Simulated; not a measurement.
# Magnetic state of EuCo2P2 from several starts, part 2 of 2

Aim: find out whether EuCo2P2 carries moments, and which collinear order costs least.

Plane-wave spin-polarised DFT; first run at PBE with U = 6 eV on Eu f; each input names its own settings.

So far, largest site moment (μB): step 2 (start 1: ferro +++) 6.89; step 3 (start 2: antiferro q=(0,1/2,0) +−+−+−) 6.87; step 4 (run 3 (antiferro q=(1/2,1/2,1/2) +−+−−+)) 6.88; step 5 (start 4: antiferro q=(0,0,1/2) +−+−−+) 6.87.

In doubt: couplings from runs with rigid moments are approximate, which bears on exchange couplings and what follows from them.

## Step 6: Order 5, typed as antiferro q=(1/2,1/2,1/2) +−+−+−

Level of this step: PBE with U = 6 eV on Eu f; plane-wave spin-polarised DFT, collinear, PAW, self-consistent single point; PAW set soft_1.

The cell is doubled to 10 atoms to hold this order.

input.yaml reads:

```yaml
crystal:
  lattice:
    - [-3.7815135722, 3.7815135722, 10.869911143]
    - [0.0, 0.0, 10.869911143]
    - [0.0, 3.7815135722, 0.0]
  atoms:
    - { symbol: Eu, position: [0.0, 0.0, 0.0], spin: 7.0 }
    - { symbol: Eu, position: [0.5, 0.0, 0.0], spin: -7.0 }
    - { symbol: Co, position: [0.0, 0.25, 0.5], spin: 2.0 }
    - { symbol: Co, position: [0.5, 0.25, 0.5], spin: -2.0 }
    - { symbol: Co, position: [0.5, 0.75, 0.5], spin: 2.0 }
    - { symbol: Co, position: [0.0, 0.75, 0.5], spin: -2.0 }
    - { symbol: P, position: [0.0, 0.64789882, 0.0] }
    - { symbol: P, position: [0.5, 0.64789882, 0.0] }
    - { symbol: P, position: [0.0, 0.35210118, 0.0] }
    - { symbol: P, position: [0.5, 0.35210118, 0.0] }
magnetization:
  spin_polarized: true
kpoints:
  mp_grid: { grid: [6, 12, 12] }
hamiltonian:
  xc: pbe
  hubbard:
    sites: [{ species: Eu, l: f, u_eff: 6.0 }]
    projectors: ortho-atomic
  pseudopotentials: { kind: paw, paw: { folder: soft_1 } }
scf:
  occupations: { method: fermi_dirac, width: 0.05 }
  lower_state_search: "off"
checkpoint:
  write: ground.run
  compress: false
  write_wavefunctions: false
  write_every: 100000
```

Launch:

```bash
> dft run input.yaml --threads 4 --pin off --max-ram 8192MiB --backend cpu --events-out ev --progress --plain --runs-dir out
```

Numbers of over 12 decimals in the logs are rounded to 6 here.

The log of the run:

```text
[...]
Crystal: 10 atoms, lattice volume = 155.438 Å³
Basis set: ecut = 420 eV, 2981 PW (Γ), FFT grids on a1−a2−a3, a2, a3
Bands: 87, of which v1, the nominal top of the filled ones, is band 61 counted from 1 (60 counted from 0)
Symmetry: 8 space group operations
[...]
k-points: 100 of 864 (time reversal used)
[...]
Free energy (F): -41069.299187 eV
[...]
Internal energy: -41069.246197 eV  (E = F + TS)
E sigma→0 (E₀):  -41069.272692 eV
Entropy (-TS):   -0.052991 eV (-5.299 meV/atom)
Fermi energy:    14.276668 eV
[...]
Occupation matrices written to <dir>
[key lines of the parts left out:]
SCF converged after 23 iterations
Magnetization: 0.0000 μB (61.0000 up, 61.0000 down)
```

It took 1.7 min on 4 threads of Intel Xeon Platinum 8488C (Sapphire Rapids), shared host; peak memory 2.5 GiB; 6.6 min of CPU time.

The run ends antiferromagnetic, with moments up to 6.88 μB, 1.69 meV an atom above the first run in free energy.

## Step 7: Start 6: ferri +−−

input.yaml, the sections that differ from step 6:

```yaml
crystal:
  lattice:
    - [-1.8907567861, 1.8907567861, 5.4349555715]
    - [1.8907567861, -1.8907567861, 5.4349555715]
    - [1.8907567861, 1.8907567861, -5.4349555715]
  atoms:
    - { symbol: Eu, position: [0.0, 0.0, 0.0], spin: 7.0 }
    - { symbol: Co, position: [0.75, 0.25, 0.5], spin: -2.0 }
    - { symbol: Co, position: [0.25, 0.75, 0.5], spin: -2.0 }
    - { symbol: P, position: [0.64789882, 0.64789882, 0.0] }
    - { symbol: P, position: [0.35210118, 0.35210118, 0.0] }
kpoints:
  mp_grid: { grid: [12, 12, 12] }
# magnetization, hamiltonian, scf, checkpoint: as in step 6
```

The log of the run:

```text
[...]
Crystal: 5 atoms, lattice volume = 77.719 Å³
Basis set: ecut = 420 eV, 1503 PW (Γ), FFT grids on a1+a3, a2+a3, a3
Bands: 44, of which v1, the nominal top of the filled ones, is band 31 counted from 1 (30 counted from 0)
Symmetry: 16 space group operations
[...]
k-points: 163 of 1728
[...]
Starting moments: Σ|m| = 11 μB on 3 of 5 sites
[...]
Per-site moments (μB) at R_I (Å): [(6.877523, 1.287003), (-0.441608, 0.904371), (-0.441608, 0.904371), (-0.023949, 0.904371), (-0.023949, 0.904371)]
Free energy (F): -20534.643004 eV
[...]
Internal energy: -20534.617183 eV  (E = F + TS)
E sigma→0 (E₀):  -20534.630094 eV
Entropy (-TS):   -0.025821 eV (-5.164 meV/atom)
Fermi energy:    14.279901 eV
[...]
Occupation matrices written to <dir>
[key lines of the parts left out:]
SCF converged after 19 iterations
Magnetization: 6.1579 μB (33.5789 up, 27.4211 down)
```

It took 19 s on 4 threads; peak memory 1.2 GiB; 71 s of CPU time.

The run ends ferrimagnetic, with moments up to 6.88 μB, 3.01 meV an atom above the first run in free energy.

## Step 8: Ranking

Lowest of the starts tried; no proof of the ground state; «order kept» is no where a typed moment turned over or fell under 0.15 μB. Ranking, by row:

```tsv
typed order	final state	order kept	energy over the lowest (meV an atom)	energy (meV a magnetic atom)	largest moment (μB)	net moment (μB a cell)	atoms
ferro +++	ferromagnetic	yes	0	0	6.894	8.048	5
antiferro q=(1/2,1/2,1/2) +-+-+-	antiferromagnetic	yes	1.692	2.821	6.877	0	10
ferri +--	ferrimagnetic	yes	3.01	5.017	6.878	6.158	5
antiferro q=(1/2,1/2,1/2) +-+--+	antiferromagnetic	no	9.793	16.32	6.882	0	10
antiferro q=(0,0,1/2) +-+--+	antiferromagnetic	yes	9.914	16.52	6.865	0	10
antiferro q=(0,1/2,0) +-+-+-	antiferromagnetic	no	11.86	19.76	6.872	0	10
```

## Step 9: Do the couplings give these energies?

Couplings from a run on the lowest state (rigid moments), the nearest shells, then any above a tenth of the largest J:

```tsv
pair	distance (Å)	mean J (meV)	range within the shell (meV)
Eu–Eu	3.78	2.17	0
Eu–Eu	5.35	0.273	0
Eu–Eu	6.06	0.104	0
Eu–Eu	7.56	0.0243	0
Eu–Eu	8.08	-0.0559	0
Eu–Eu	8.46	-0.0946	0
Eu–Eu	9.69	-0.0304	0
Eu–Eu	10.70	0.0011	0
```

With E = −Σ J e·e over ordered pairs, summed pair by pair out to 11.51 Å, the orders cost (meV a magnetic atom):

```tsv
typed order	self-consistent	from the couplings
ferro +++	0.0	0.0
antiferro q=(1/2,1/2,1/2) +-+-+-	2.8	-0.1
ferri +--	5.0	0.0
antiferro q=(0,0,1/2) +-+--+	16.5	5.1
```

## Step 10: Outcome

```json
{
  "lowest state found": "ferromagnetic (typed ferro +++)",
  "largest site moment in that state": "6.89 μB",
  "net moment a cell in that state": "8.05 μB",
  "next state": "antiferromagnetic, 2.82 meV a magnetic atom higher"
}
```

Of the runs that finished, the ferromagnetic state from the start «ferro +++» lies lowest, with moments up to 6.89 μB, 2.8 meV a magnetic atom below the next, an antiferromagnetic state. 2 of 6 starts lost or turned typed moments, so their energies belong to the state reached, not the one typed. A coupling run on the lowest state with moments reads a negative rotation (-0.55 meV a cell at q = (0.33, 0.33, -0.33) of its cell, a point of a coarse mesh), so another order, collinear or not, may lie lower; for orders in the ranking the self-consistent energies outweigh this reading. The couplings rank the orders otherwise than the self-consistent runs; why was not tested.

To bear in mind: Only free energies at a smearing of 0.05 eV are compared; with states at the Fermi level the differences shift at zero width. Only 6 distinct end states were reached, which is no proof of the ground state: further patterns and wavevectors are not in the ranking. Computed site moments are spin alone, inside a sphere; measured ones hold the orbital part as well. The cell is a computed entry of a database, at its computed volume; whether it is the phase that this substance takes at low temperature was not checked, so the results belong to this structure alone. The program's own search for lower states was off in the run that this rests on. The 4f shell is half filled, so it carries no orbital moment to first order.

Computed beside measured:

| quantity | measured | PBE with U = 6 eV on Eu f |
| --- | --- | --- |
| moment (Eu) (μB) | 6.9 | 6.89 (-0.1 %) |

Measured values from arxiv:1706.06886 (2017).

Verdict: The moment is off by -0.1 %. No cell relaxation is part of this session.

[Logs and program files are shortened in this print: banners, set-up blocks, solver, clock and traceback lines can be left out without a mark of their own.]

[Logs are printed without paths, hosts, clocks, repeated set-up lines and the standing remarks that a program may print on its own settings, such as how far it seeks lower states.]

[Hosts, paths, dates, database ids (printed as entryN), source tags and the programs' standing remarks are cut or masked in the printed files.]

[Where a cell is said to come from a database of computed structures, the database is the Materials Project.]
